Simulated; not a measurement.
# LiF (Fm-3m): V_Li-Cl_F, q = 0

Aim: the structure, spin and electronic states of V_Li-Cl_F in LiF (Fm-3m) with charge 0. The model is a cell of 54 host atoms with 1 site emptied and Cl put on another atom's site.

Main program and level: unnamed code; plane-wave PAW DFT, PBEsol; relaxation and single points of a defect supercell.

**1. Set-up**

The cell holds 53 atoms: 26 Li, 26 F and 1 Cl. Cell: a = 8.499 Å, b = 8.499 Å, c = 8.499 Å, α = 60.0°, β = 60.0°, γ = 60.0°. It derives from LiF (space group Fm-3m). Nearest the centre at fractional (0.583, 0.583, 0.417): Cl28 at 1.00 Å, Li33 at 2.24 Å, Li45 at 2.24 Å, F32 at 2.24 Å, F44 at 2.24 Å, Li35 at 2.24 Å, Li47 at 2.24 Å, F46 at 2.24 Å.

Coordinates:

```xyz
53
Lattice="0.0000 6.0099 6.0099 6.0099 0.0000 6.0099 6.0099 6.0099 0.0000" Properties=species:S:1:pos:R:3 pbc="T T T"
Li    0.0000    0.0000    0.0000
F     2.0033    2.0033    2.0033
Li    2.0033    2.0033    0.0000
F     4.0066    4.0066    2.0033
Li    4.0066    4.0066    0.0000
F     6.0099    6.0099    2.0033
Li    2.0033    0.0000    2.0033
F     4.0066    2.0033    4.0066
Li    4.0066    2.0033    2.0033
F     6.0099    4.0066    4.0066
Li    6.0099    4.0066    2.0033
F     8.0132    6.0099    4.0066
Li    4.0066    0.0000    4.0066
F     6.0099    2.0033    6.0099
Li    6.0099    2.0033    4.0066
F     8.0132    4.0066    6.0099
Li    8.0132    4.0066    4.0066
F    10.0165    6.0099    6.0099
Li    0.0000    2.0033    2.0033
F     2.0033    4.0066    4.0066
Li    2.0033    4.0066    2.0033
F     4.0066    6.0099    4.0066
Li    4.0066    6.0099    2.0033
F     6.0099    8.0132    4.0066
Li    2.0033    2.0033    4.0066
F     4.0066    4.0066    6.0099
Li    4.0066    4.0066    4.0066
Cl    6.0099    6.0099    6.0099
Li    6.0099    6.0099    4.0066
F     8.0132    8.0132    6.0099
Li    4.0066    2.0033    6.0099
F     6.0099    4.0066    8.0132
Li    6.0099    4.0066    6.0099
F     8.0132    6.0099    8.0132
Li    8.0132    6.0099    6.0099
F    10.0165    8.0132    8.0132
Li    0.0000    4.0066    4.0066
F     2.0033    6.0099    6.0099
Li    2.0033    6.0099    4.0066
F     4.0066    8.0132    6.0099
Li    4.0066    8.0132    4.0066
F     6.0099   10.0165    6.0099
Li    2.0033    4.0066    6.0099
F     4.0066    6.0099    8.0132
Li    4.0066    6.0099    6.0099
F     6.0099    8.0132    8.0132
Li    6.0099    8.0132    6.0099
F     8.0132   10.0165    8.0132
Li    4.0066    4.0066    8.0132
F     6.0099    6.0099   10.0165
F     8.0132    8.0132   10.0165
Li    8.0132    8.0132    8.0132
F    10.0165   10.0165   10.0165
```

Screening for the image-charge correction: ε∞ = 2.09, ε0 = 9.46, from a response run on this crystal (DFPT, PBEsol) at that run's own cell.

The cell's shortest repeat is 8.5 Å.

The run is spin-polarised, with the moment locked to 1 μB.

**2. Relaxing the atoms, PBEsol**

Random displacements of about 0.05 Å break the site symmetry at the start, so that the relaxation can reach a distorted minimum if there is one. Forces are taken at one point at (¼, ¼, ¼). The electron count is odd, so at least one spin is unpaired; this run locks the moment at 1 μB.

q0_M1.relax/input.yaml reads:

```yaml
crystal:
  lattice:
    - [0.0, 2.00329385, 2.00329385]
    - [2.00329385, 0.0, 2.00329385]
    - [2.00329385, 2.00329385, 0.0]
  atoms:
    - { symbol: Li, position: [0.0, 0.0, 0.0] }
    - { symbol: F, position: [0.5, 0.5, 0.5] }
  supercell: [3, 3, 3]
  defects: [{ vacancy: 50 }, { substitution: { at: 27, symbol: Cl } }]
basis:
  ecutwfc: 420
  xc_grid: 2
hamiltonian:
  xc: pbesol
  pseudopotentials: { kind: paw, paw: { folder: soft_1 }, xc_functional: pbe }
kpoints:
  mp_grid: { grid: [1, 1, 1], shift: [0.25, 0.25, 0.25] }
magnetization:
  spin_polarized: true
  initial_magnetization: 1
  spin_locking: { lock_magnetization: hard }
scf:
  occupations: { method: fixed }
  max_iter: 60
output:
  forces: true
  charged_corrections:
    epsilon: 2.09
    static_epsilon: 9.46
    defect_position: [0.583333, 0.583333, 0.416667]
relax:
  f_tol: 0.02
  max_steps: 80
  random_displacement: { amplitude: 0.05, seed: 460 }
checkpoint:
  write: "../q0_M1.relax.run"
  compress: false
  write_wavefunctions: true
  write_every: 100000
```

Started as:

```
$ dft run input.yaml --threads 4 --pin off --max-ram 7536MiB --backend cpu --events-out ev --progress --plain --runs-dir out
```

Numbers of over 12 decimals in the logs are rounded to 6 here.

What it wrote:

```text
[... repeated set-up lines and file paths are left out, and long positions are rounded to six places ...]
Engine: dft, aarch64-unknown-linux-gnu
Pseudopotentials: kind: paw
Pseudopotential: Li, paw, valence charge 3, recommended cutoff 420 eV (normal), soft_1/Li.paw
Pseudopotential: F, paw, valence charge 7, recommended cutoff 420 eV (normal), soft_1/F.paw
Pseudopotential: Cl, paw, valence charge 7, recommended cutoff 420 eV (normal), soft_1/Cl.paw
Functional definition: PBEsol
  exchange = pbesol_x
  correlation = pbesol_c
Crystal: 53 atoms, lattice volume = 434.138 Å³
Basis set: ecut = 420 eV, 8441 PW (Γ), exchange–correlation on 120×120×120 points (8 copies of the dense FFT grid, shifted against one another)
Bands: 187, of which v1, the nominal top of the filled ones, is band 134 counted from 1 (133 counted from 0)
Symmetry: 1 space group operations
k-points: 1
Non-local potential: Li, projectors of the file, l = 0: 3, l = 1: 2, l = 2: 1
Non-local potential: F, projectors of the file, l = 0: 2, l = 1: 2, l = 2: 1
Non-local potential: Cl, projectors of the file, l = 0: 2, l = 1: 2, l = 2: 1
PAW form: soft (Blöchl's): semilocal exchange-correlation on the pseudo side does not see the compensation charge
PAW frozen core: F, regenerated for the run's functional, and the local potential with it (the file was generated under x = pbe(κ = 0.804, μ = 0.219515), c = pbe(β = 0.066725))
PAW frozen core: Cl, regenerated for the run's functional, and the local potential with it (the file was generated under x = pbe(κ = 0.804, μ = 0.219515), c = pbe(β = 0.066725))
PAW one-centre angular grid: Li, 110 points (default); XC on 64 Gauss nodes
PAW one-centre angular grid: F, 110 points (default); XC on 64 Gauss nodes
PAW one-centre angular grid: Cl, 110 points (default); XC on 64 Gauss nodes
Initial density: superposition of atomic densities (chi_scale 0.1, normalization cell, long waves kept (reshape's long-wave potential 0.17 eV rms))
Starting moments: Σ|m| = 1 μB on 53 of 53 sites
Initial wavefunctions: pseudopotential atomic-orbital guess
Functional: x = pbesol(κ = 0.804, μ = 0.123457), c = pbesol(β = 0.046)
SCF iter   1: F=—  HF=-27226.117995 eV  |F-HF|=—  |Δ(HF+E_count)|=         —  Δρ=4.84e-2 (↑3.09e-2 ↓4.84e-2)  dr2=1.99e1  dr2_m=1.09e0  M=1.000 μB ∫|m|=1.043 μB  β_m=0.30  ethr=3.10e-3  ⟨swp⟩=5.0  Hψ=1175  notcnv=0  defer=98
preconditioner: auto → Resta (q_TF=auto, 2.516 Å⁻¹)  ε∞=2.9  [insulator: Δε(μ)=0.283 eV  Ē_g=19.206 eV  n_scr=112 (ndim 8)  ℏωp=26.1 eV  f_vac=0.000  ε∞_Penn≈2.9]
spin=Collinear: Resta preconditioning applied to the charge; magnetization (m = ρ↑ − ρ↓) channel mixes plain (no charge-response kernel on spin).
SCF iter   2: F=—  HF=-27225.280608 eV  |F-HF|=—  |Δ(HF+E_count)|=   8.37e-1  Δρ=3.81e-2 (↑2.12e-2 ↓3.81e-2)  dr2=1.03e1  dr2_m=8.17e-1  M=1.000 μB ∫|m|=1.071 μB  β_m=0.36  ethr=3.10e-3  ⟨swp⟩=2.5  Hψ=557  notcnv=0  defer=97
SCF iter   3: F=—  HF=-27225.679028 eV  |F-HF|=—  |Δ(HF+E_count)|=   3.98e-1  Δρ=2.72e-2 (↑1.55e-2 ↓2.72e-2)  dr2=4.71e0  dr2_m=4.02e-1  M=1.000 μB ∫|m|=1.067 μB  β_m=0.39  ethr=3.10e-3  ⟨swp⟩=2.0  Hψ=589  notcnv=0  defer=100
SCF iter   4: F=—  HF=-27225.874324 eV  |F-HF|=—  |Δ(HF+E_count)|=   1.95e-1  Δρ=2.98e-2 (↑9.83e-3 ↓2.98e-2)  dr2=5.18e0  dr2_m=6.46e-1  M=1.000 μB ∫|m|=1.065 μB  β_m=0.37  ethr=1.76e-3  ⟨swp⟩=2.0  Hψ=425  notcnv=0  defer=102
SCF iter   5: F=—  HF=-27226.096525 eV  |F-HF|=—  |Δ(HF+E_count)|=   2.22e-1  Δρ=1.70e-2 (↑3.97e-3 ↓1.70e-2)  dr2=1.83e0  dr2_m=2.64e-1  M=1.000 μB ∫|m|=1.093 μB  β_m=0.48  ethr=1.76e-3  ⟨swp⟩=2.0  Hψ=398  notcnv=0  defer=103
SCF iter   6: F=—  HF=-27225.928377 eV  |F-HF|=—  |Δ(HF+E_count)|=   1.68e-1  Δρ=2.16e-2 (↑3.75e-3 ↓2.16e-2)  dr2=2.25e0  dr2_m=3.89e-1  M=1.000 μB ∫|m|=1.087 μB  β_m=0.39  ethr=6.86e-4  ⟨swp⟩=3.0  Hψ=457  notcnv=0  defer=103
SCF iter   7: F=—  HF=-27225.926377 eV  |F-HF|=—  |Δ(HF+E_count)|=   2.00e-3  Δρ=1.14e-2 (↑1.39e-3 ↓1.14e-2)  dr2=6.66e-1  dr2_m=1.28e-1  M=1.000 μB ∫|m|=1.088 μB  β_m=0.38  ethr=6.86e-4  ⟨swp⟩=2.0  Hψ=394  notcnv=0  defer=103
SCF iter   8: F=—  HF=-27225.882845 eV  |F-HF|=—  |Δ(HF+E_count)|=   4.35e-2  Δρ=9.71e-3 (↑1.01e-3 ↓9.71e-3)  dr2=4.72e-1  dr2_m=9.45e-2  M=1.000 μB ∫|m|=1.086 μB  β_m=0.52  ethr=2.49e-4  ⟨swp⟩=2.0  Hψ=287  notcnv=0  defer=101
SCF iter   9: F=—  HF=-27225.837947 eV  |F-HF|=—  |Δ(HF+E_count)|=   4.49e-2  Δρ=7.61e-3 (↑6.98e-4 ↓7.61e-3)  dr2=2.85e-1  dr2_m=5.78e-2  M=1.000 μB ∫|m|=1.078 μB  β_m=0.50  ethr=1.77e-4  ⟨swp⟩=2.0  Hψ=294  notcnv=0  defer=103
SCF iter  10: F=—  HF=-27225.814723 eV  |F-HF|=—  |Δ(HF+E_count)|=   2.32e-2  Δρ=4.81e-3 (↑5.27e-4 ↓4.81e-3)  dr2=8.71e-2  dr2_m=2.12e-2  M=1.000 μB ∫|m|=1.072 μB  β_m=0.42  ethr=1.07e-4  ⟨swp⟩=2.0  Hψ=392  notcnv=0  defer=103
SCF iter  11: F=—  HF=-27225.812415 eV  |F-HF|=—  |Δ(HF+E_count)|=   2.31e-3  Δρ=4.01e-3 (↑3.99e-4 ↓4.01e-3)  dr2=8.94e-2  dr2_m=1.71e-2  M=1.000 μB ∫|m|=1.073 μB  β_m=0.50  ethr=3.26e-5  ⟨swp⟩=2.0  Hψ=297  notcnv=0  defer=103
SCF iter  12: F=—  HF=-27225.817834 eV  |F-HF|=—  |Δ(HF+E_count)|=   5.42e-3  Δρ=1.41e-2 (↑1.96e-4 ↓1.41e-2)  dr2=9.58e-1  dr2_m=1.97e-1  M=1.000 μB ∫|m|=1.086 μB  β_m=0.46  ethr=3.26e-5  ⟨swp⟩=2.5  Hψ=377  notcnv=0  defer=103  recentre
SCF iter  13: F=—  HF=-27225.806221 eV  |F-HF|=—  |Δ(HF+E_count)|=   1.16e-2  Δρ=1.40e-3 (↑2.16e-4 ↓1.40e-3)  dr2=1.18e-2  dr2_m=2.02e-3  M=1.000 μB ∫|m|=1.071 μB  β_m=0.48  ethr=3.26e-5  ⟨swp⟩=1.0  Hψ=337  notcnv=0  defer=102
SCF iter  14: F=—  HF=-27225.805969 eV  |F-HF|=—  |Δ(HF+E_count)|=   2.52e-4  Δρ=1.53e-3 (↑9.78e-5 ↓1.53e-3)  dr2=1.00e-2  dr2_m=2.39e-3  M=1.000 μB ∫|m|=1.072 μB  β_m=0.67  ethr=4.41e-6  ⟨swp⟩=2.0  Hψ=370  notcnv=0  defer=103
SCF iter  15: F=—  HF=-27225.805774 eV  |F-HF|=—  |Δ(HF+E_count)|=   1.95e-4  Δρ=4.75e-4 (↑8.03e-5 ↓4.75e-4)  dr2=1.12e-3  dr2_m=1.97e-4  M=1.000 μB ∫|m|=1.072 μB  β_m=0.56  ethr=3.75e-6  ⟨swp⟩=1.0  Hψ=284  notcnv=0  defer=100
SCF iter  16: F=—  HF=-27225.806288 eV  |F-HF|=—  |Δ(HF+E_count)|=   5.15e-4  Δρ=1.39e-4 (↑2.90e-5 ↓1.39e-4)  dr2=8.47e-5  dr2_m=1.69e-5  M=1.000 μB ∫|m|=1.072 μB  β_m=0.53  ethr=4.20e-7  ⟨swp⟩=1.0  Hψ=337  notcnv=0  defer=90
SCF iter  17: F=—  HF=-27225.806284 eV  |F-HF|=—  |Δ(HF+E_count)|=   4.03e-6  Δρ=1.10e-4 (↑1.71e-5 ↓1.10e-4)  dr2=5.29e-5  dr2_m=1.09e-5  M=1.000 μB ∫|m|=1.072 μB  β_m=0.55  ethr=3.17e-8  ⟨swp⟩=2.0  Hψ=291  notcnv=0  defer=90
SCF iter  18: F=—  HF=-27225.806284 eV  |F-HF|=—  |Δ(HF+E_count)|=   3.03e-7  Δρ=7.95e-5 (↑1.02e-5 ↓7.95e-5)  dr2=2.90e-5  dr2_m=5.78e-6  M=1.000 μB ∫|m|=1.072 μB  β_m=0.42  ethr=1.98e-8  ⟨swp⟩=1.0  Hψ=284  notcnv=0  defer=90
[...]
relax step   1: F+E_penalty+E_count = -27225.80628250 eV  Δ(F+E_penalty+E_count) = +0.000e0 eV  max|allowed force component| = 3.115e0 eV/Å  Δτ_max = 0.0000 Å  (21 SCF iters, dr2 threshold 1.00e-5 eV, accepted)
[... the SCF cycles and remarks between the steps are left out from here to the last step ...]
relax step   2: F+E_penalty+E_count = -27226.87817712 eV  Δ(F+E_penalty+E_count) = -1.072e0 eV  max|allowed force component| = 2.061e0 eV/Å  Δτ_max = 0.0841 Å  (9 SCF iters, dr2 threshold 1.00e-4 eV, accepted)
relax step   3: F+E_penalty+E_count = -27227.85960187 eV  Δ(F+E_penalty+E_count) = -9.814e-1 eV  max|allowed force component| = 5.070e-1 eV/Å  Δτ_max = 0.1993 Å  (9 SCF iters, dr2 threshold 1.00e-4 eV, accepted)
relax step   4: F+E_penalty+E_count = -27227.90592888 eV  Δ(F+E_penalty+E_count) = -4.633e-2 eV  max|allowed force component| = 2.293e-1 eV/Å  Δτ_max = 0.0879 Å  (8 SCF iters, dr2 threshold 1.61e-5 eV, accepted)
relax step   5: F+E_penalty+E_count = -27227.93283695 eV  Δ(F+E_penalty+E_count) = -2.691e-2 eV  max|allowed force component| = 4.459e-2 eV/Å  Δτ_max = 0.0273 Å  (7 SCF iters, dr2 threshold 3.29e-6 eV, accepted)
relax step   6: F+E_penalty+E_count = -27227.93482563 eV  Δ(F+E_penalty+E_count) = -1.989e-3 eV  max|allowed force component| = 3.474e-2 eV/Å  Δτ_max = 0.0103 Å  (9 SCF iters, accepted)
SCF iter   1: F=—  HF=-27227.935641 eV  |F-HF|=—  |Δ(HF+E_count)|=         —  Δρ=1.70e-3 (↑5.40e-4 ↓1.70e-3)  dr2=1.25e-2  dr2_m=2.53e-3  M=1.000 μB ∫|m|=1.076 μB  β_m=0.30  ethr=5.10e-5  ⟨swp⟩=4.5  Hψ=616  notcnv=0  defer=103
SCF iter   2: F=—  HF=-27227.935047 eV  |F-HF|=—  |Δ(HF+E_count)|=   5.95e-4  Δρ=7.11e-4 (↑4.40e-4 ↓7.11e-4)  dr2=2.37e-3  dr2_m=4.54e-4  M=1.000 μB ∫|m|=1.076 μB  β_m=0.38  ethr=4.70e-6  ⟨swp⟩=2.0  Hψ=475  notcnv=0  defer=103
SCF iter   3: F=—  HF=-27227.935373 eV  |F-HF|=—  |Δ(HF+E_count)|=   3.27e-4  Δρ=3.71e-4 (↑2.24e-4 ↓3.71e-4)  dr2=7.58e-4  dr2_m=1.27e-4  M=1.000 μB ∫|m|=1.076 μB  β_m=0.50  ethr=8.86e-7  ⟨swp⟩=2.0  Hψ=368  notcnv=0  defer=97
SCF iter   4: F=—  HF=-27227.935531 eV  |F-HF|=—  |Δ(HF+E_count)|=   1.58e-4  Δρ=1.83e-4 (↑5.81e-5 ↓1.83e-4)  dr2=1.65e-4  dr2_m=2.42e-5  M=1.000 μB ∫|m|=1.076 μB  β_m=0.43  ethr=2.84e-7  ⟨swp⟩=2.0  Hψ=550  notcnv=0  defer=89
SCF iter   5: F=—  HF=-27227.935507 eV  |F-HF|=—  |Δ(HF+E_count)|=   2.46e-5  Δρ=6.58e-5 (↑3.47e-5 ↓6.58e-5)  dr2=2.03e-5  dr2_m=3.26e-6  M=1.000 μB ∫|m|=1.076 μB  β_m=0.56  ethr=6.20e-8  ⟨swp⟩=2.0  Hψ=407  notcnv=0  defer=89
SCF iter   6: F=—  HF=-27227.936090 eV  |F-HF|=—  |Δ(HF+E_count)|=   5.83e-4  Δρ=2.03e-5 (↑1.26e-5 ↓2.03e-5)  dr2=2.12e-6  dr2_m=2.84e-7  M=1.000 μB ∫|m|=1.076 μB  β_m=0.54  ethr=7.59e-9  ⟨swp⟩=2.0  Hψ=448  notcnv=0  defer=89
SCF iter   7: F=—  HF=-27227.936090 eV  |F-HF|=—  |Δ(HF+E_count)|=   2.15e-7  Δρ=5.02e-6 (↑4.21e-6 ↓5.02e-6)  dr2=1.56e-7  dr2_m=2.67e-8  M=1.000 μB ∫|m|=1.076 μB  β_m=0.71  ethr=7.94e-10  ⟨swp⟩=2.0  Hψ=454  notcnv=0  defer=89
iter 8 did not close the SCF: its close was put off for a magnetic moment that had not settled (scf_convergence_deferred on its scf_iter line)
SCF iter   8: F=-27227.936090 eV  HF=-27227.936090 eV  |F-HF|=2.76e-9  |Δ(HF+E_count)|=   1.67e-7  Δρ=2.24e-6 (↑1.12e-6 ↓2.24e-6)  dr2=1.97e-8  dr2_m=5.94e-9  M=1.000 μB ∫|m|=1.076 μB  β_m=0.73  ethr=3.75e-11  ⟨swp⟩=4.0  Hψ=995  notcnv=0
SCF iter   9: F=-27227.936090 eV  HF=-27227.936090 eV  |F-HF|=8.88e-10  |Δ(HF+E_count)|=   9.89e-9  Δρ=8.47e-7 (↑5.20e-7 ↓8.47e-7)  dr2=3.43e-9  dr2_m=7.79e-10  M=1.000 μB ∫|m|=1.076 μB  ethr=7.36e-12  ⟨swp⟩=1.5  Hψ=838  notcnv=0
SCF 7 converged in 9 iterations: F = -27227.936090 eV  dr2 = 3.43e-9
relax step   7: F+E_penalty+E_count = -27227.93608989 eV  Δ(F+E_penalty+E_count) = -1.264e-3 eV  max|allowed force component| = 5.761e-3 eV/Å  Δτ_max = 0.0175 Å  (9 SCF iters, accepted)
NSCF: frozen V_eff on 1 k-points
the band table was solved once a step of the walk had ended and its energy, with any forces and stress, was formed, with the checks that follow a solve (1839 applications of the Hamiltonian). They found nothing against the state; [...]
SCF converged after 9 iterations
Stability checked in part: among states of this total moment the steps that led to this state did not find it unstable. No probe was made; neither looks for a lower state of another moment (fixed_total_moment; see scf.lower_state_search)
Magnetization: 1.0000 μB (134.0000 up, 133.0000 down)
Absolute magnetization: 1.0764 μB (∫|ρ↑−ρ↓|, with the PAW one-centre terms)
Spin contamination: 0.0015 ħ² per cell (⟨S²⟩ above its minimum at these occupations)
Per-site moments (μB) at R_I (Å): [(1.217160340592687e-6, 0.787480), (-9.599883926433496e-7, 0.819132), (1.9931899230536715e-5, 0.811499), [... 50 left out ...]
Free energy (F): -27227.936090 eV
Harris-Foulkes:  -27227.936090 eV  (|F-HF|=8.88e-10)
Internal energy: -27227.936090 eV  (E = F + TS)
E sigma→0 (E₀):  -27227.936090 eV
Fermi energy:    1.856419 (↑ 1.671362, ↓ 1.856419) eV
--- Per-component energies (eV) ---
  E_band       = -3012.333167
  E_kinetic    = 5765.604296
  E_local      = -17189.192249  (includes V_loc(G=0)·N_el)
  E_nonlocal   = 1806.226035
  E_hartree    = 5966.465955
  E_xc         = -2338.921281
  E_vxc        = -3000.225456  (∫ρ·V_xc dr)
  E_paw        = -6385.831630  (= ΣΔE_a)
  E_vpaw       = -2327.703778  (= ΣTr[D̂ρ^β])
  E_aug_tail   = 0.025500  (compensation charges beyond the density's cutoff)
  E_ewald      = -14853.494657
  E_core_change = 1.181941  (= ΣΔE_core)
  E_smearing   = -0.000000  (= −TS)
  E_closure    = -0.000000  (closes the sum)
  Σ components = -27227.936090   (vs F -27227.936090, Δ=0.00e0)
--- Forces (eV/Å), atoms counted from 1 ---
  atom   1  Li     0.00209111     0.00160639    -0.00195386
  atom   2  F      0.00048874     0.00041777    -0.00018337
  [... 23 atoms left out ...]
  atom  26  F      0.00518914     0.00443955     0.00064084
  [... 1 atom left out ...]
  atom  28  Cl     0.00110232     0.00005482     0.00520387
  [... 3 atoms left out ...]
  atom  32  F      0.00214691    -0.00055440    -0.00062405
  atom  33  Li     0.00122154    -0.00235054    -0.00286530
  atom  34  F     -0.00169404     0.00176025    -0.00474155
  atom  35  Li     0.00005398    -0.00344250    -0.00247914
  [... 8 atoms left out ...]
  atom  44  F     -0.00110728     0.00254031    -0.00013739
  atom  45  Li    -0.00250394    -0.00116865    -0.00286569
  atom  46  F      0.00307342    -0.00149733    -0.00256551
  atom  47  Li    -0.00392931     0.00029312    -0.00126363
  [... 6 atoms left out ...]
  max |Σ_I F_I| component: 1.12e-5 eV/Å
--- Band table (eV) ---
  k-point 0 ↑: bands = ["-39.2743", "-39.1199", "-39.1126", "-39.1122", [... 179 left out ...] "18.2523", "18.3846", "18.4405", "18.5050"]
  k-point 0 ↓: bands = ["-39.2743", "-39.1213", "-39.1140", "-39.1132", [... 179 left out ...] "18.2813", "18.3984", "18.4521", "18.5185"]
--- Relaxed structure (7 steps of the walk, 7 accepted, 0 SCFs on fresh bases) ---
  F+E_penalty+E_count = -27227.93608989 eV   max|allowed force component| = 5.761e-3 eV/Å
  atoms:
    - { symbol: Li, position: [-0.002711, -0.003899, 0.003660] }
    - { symbol: F, position: [0.167737, 0.166700, 0.163611] }
    [... 23 atoms left out ...]
    - { symbol: F, position: [0.499110, 0.497951, 0.160233] }
    [... 1 atom left out ...]
    - { symbol: Cl, position: [0.530664, 0.529353, 0.466764] }
    [... 3 atoms left out ...]
    - { symbol: F, position: [0.490965, 0.841052, 0.157239] }
    - { symbol: Li, position: [0.311424, 0.682159, 0.316738] }
    - { symbol: F, position: [0.487545, 0.848730, 0.513090] }
    - { symbol: Li, position: [0.317272, 0.689986, 0.681568] }
    [... 8 atoms left out ...]
    - { symbol: F, position: [0.841936, 0.489891, 0.157519] }
    - { symbol: Li, position: [0.683352, 0.309975, 0.317007] }
    - { symbol: F, position: [0.849814, 0.486316, 0.513106] }
    - { symbol: Li, position: [0.690970, 0.315974, 0.681747] }
    [... 6 atoms left out ...]
```

Elapsed: 51 s, on 4 threads of Arm Neoverse V2, shared host; peak memory 1.2 GiB; 3.2 min of CPU time.

Relaxation path:

```
step  energy less that of the first step (eV)  largest force component (eV/Å)
   1                                   0.0000                          3.1150
   2                                  -1.0719                          2.0613
   3                                  -2.0533                          0.5070
   4                                  -2.0996                          0.2293
   5                                  -2.1266                          0.0446
   6                                  -2.1285                          0.0347
   7                                  -2.1298                          0.0058
```

The atoms that moved most (Å, from the sites as typed, ahead of the random displacement, the mean shift of all atoms taken out):

```
atom      dx      dy      dz  length
Cl28  -0.020  -0.019   0.363   0.364
Li35   0.234  -0.010   0.046   0.238
Li45  -0.235  -0.001  -0.038   0.238
Li47  -0.010   0.233   0.044   0.238
Li33  -0.003  -0.235  -0.037   0.238
 F34   0.175   0.001   0.020   0.176
 F46   0.000   0.175   0.019   0.176
Li29  -0.015  -0.014  -0.151   0.152
```

The largest force component ends at 0.0058 eV/Å, within the tolerance of 0.02 eV/Å. The energy fell by 2.13 eV, counted from the randomly displaced start.

The atoms nearest to the centre after the run:

```
atom  distance (Å)
Cl28         0.642
 F32         2.336
 F44         2.340
 F34         2.402
 F46         2.407
Li35         2.430
Li47         2.437
Li33         2.465
Li45         2.472
```

(Continued in part 2 of 2.)

[Logs are printed without paths, hosts, clocks, repeated set-up lines and the standing remarks that a program may print on its own settings, such as how far it seeks lower states.]

[Hosts, paths, dates, database ids (printed as entryN), source tags and the programs' standing remarks are cut or masked in the printed files.]

[A defect's name tells the site on which it was built; relaxed atoms can leave that site.]

[For some hosts the program warned that the k-mesh of the response run may be too coarse for force constants and the static dielectric constant; such warnings are not shown here.]
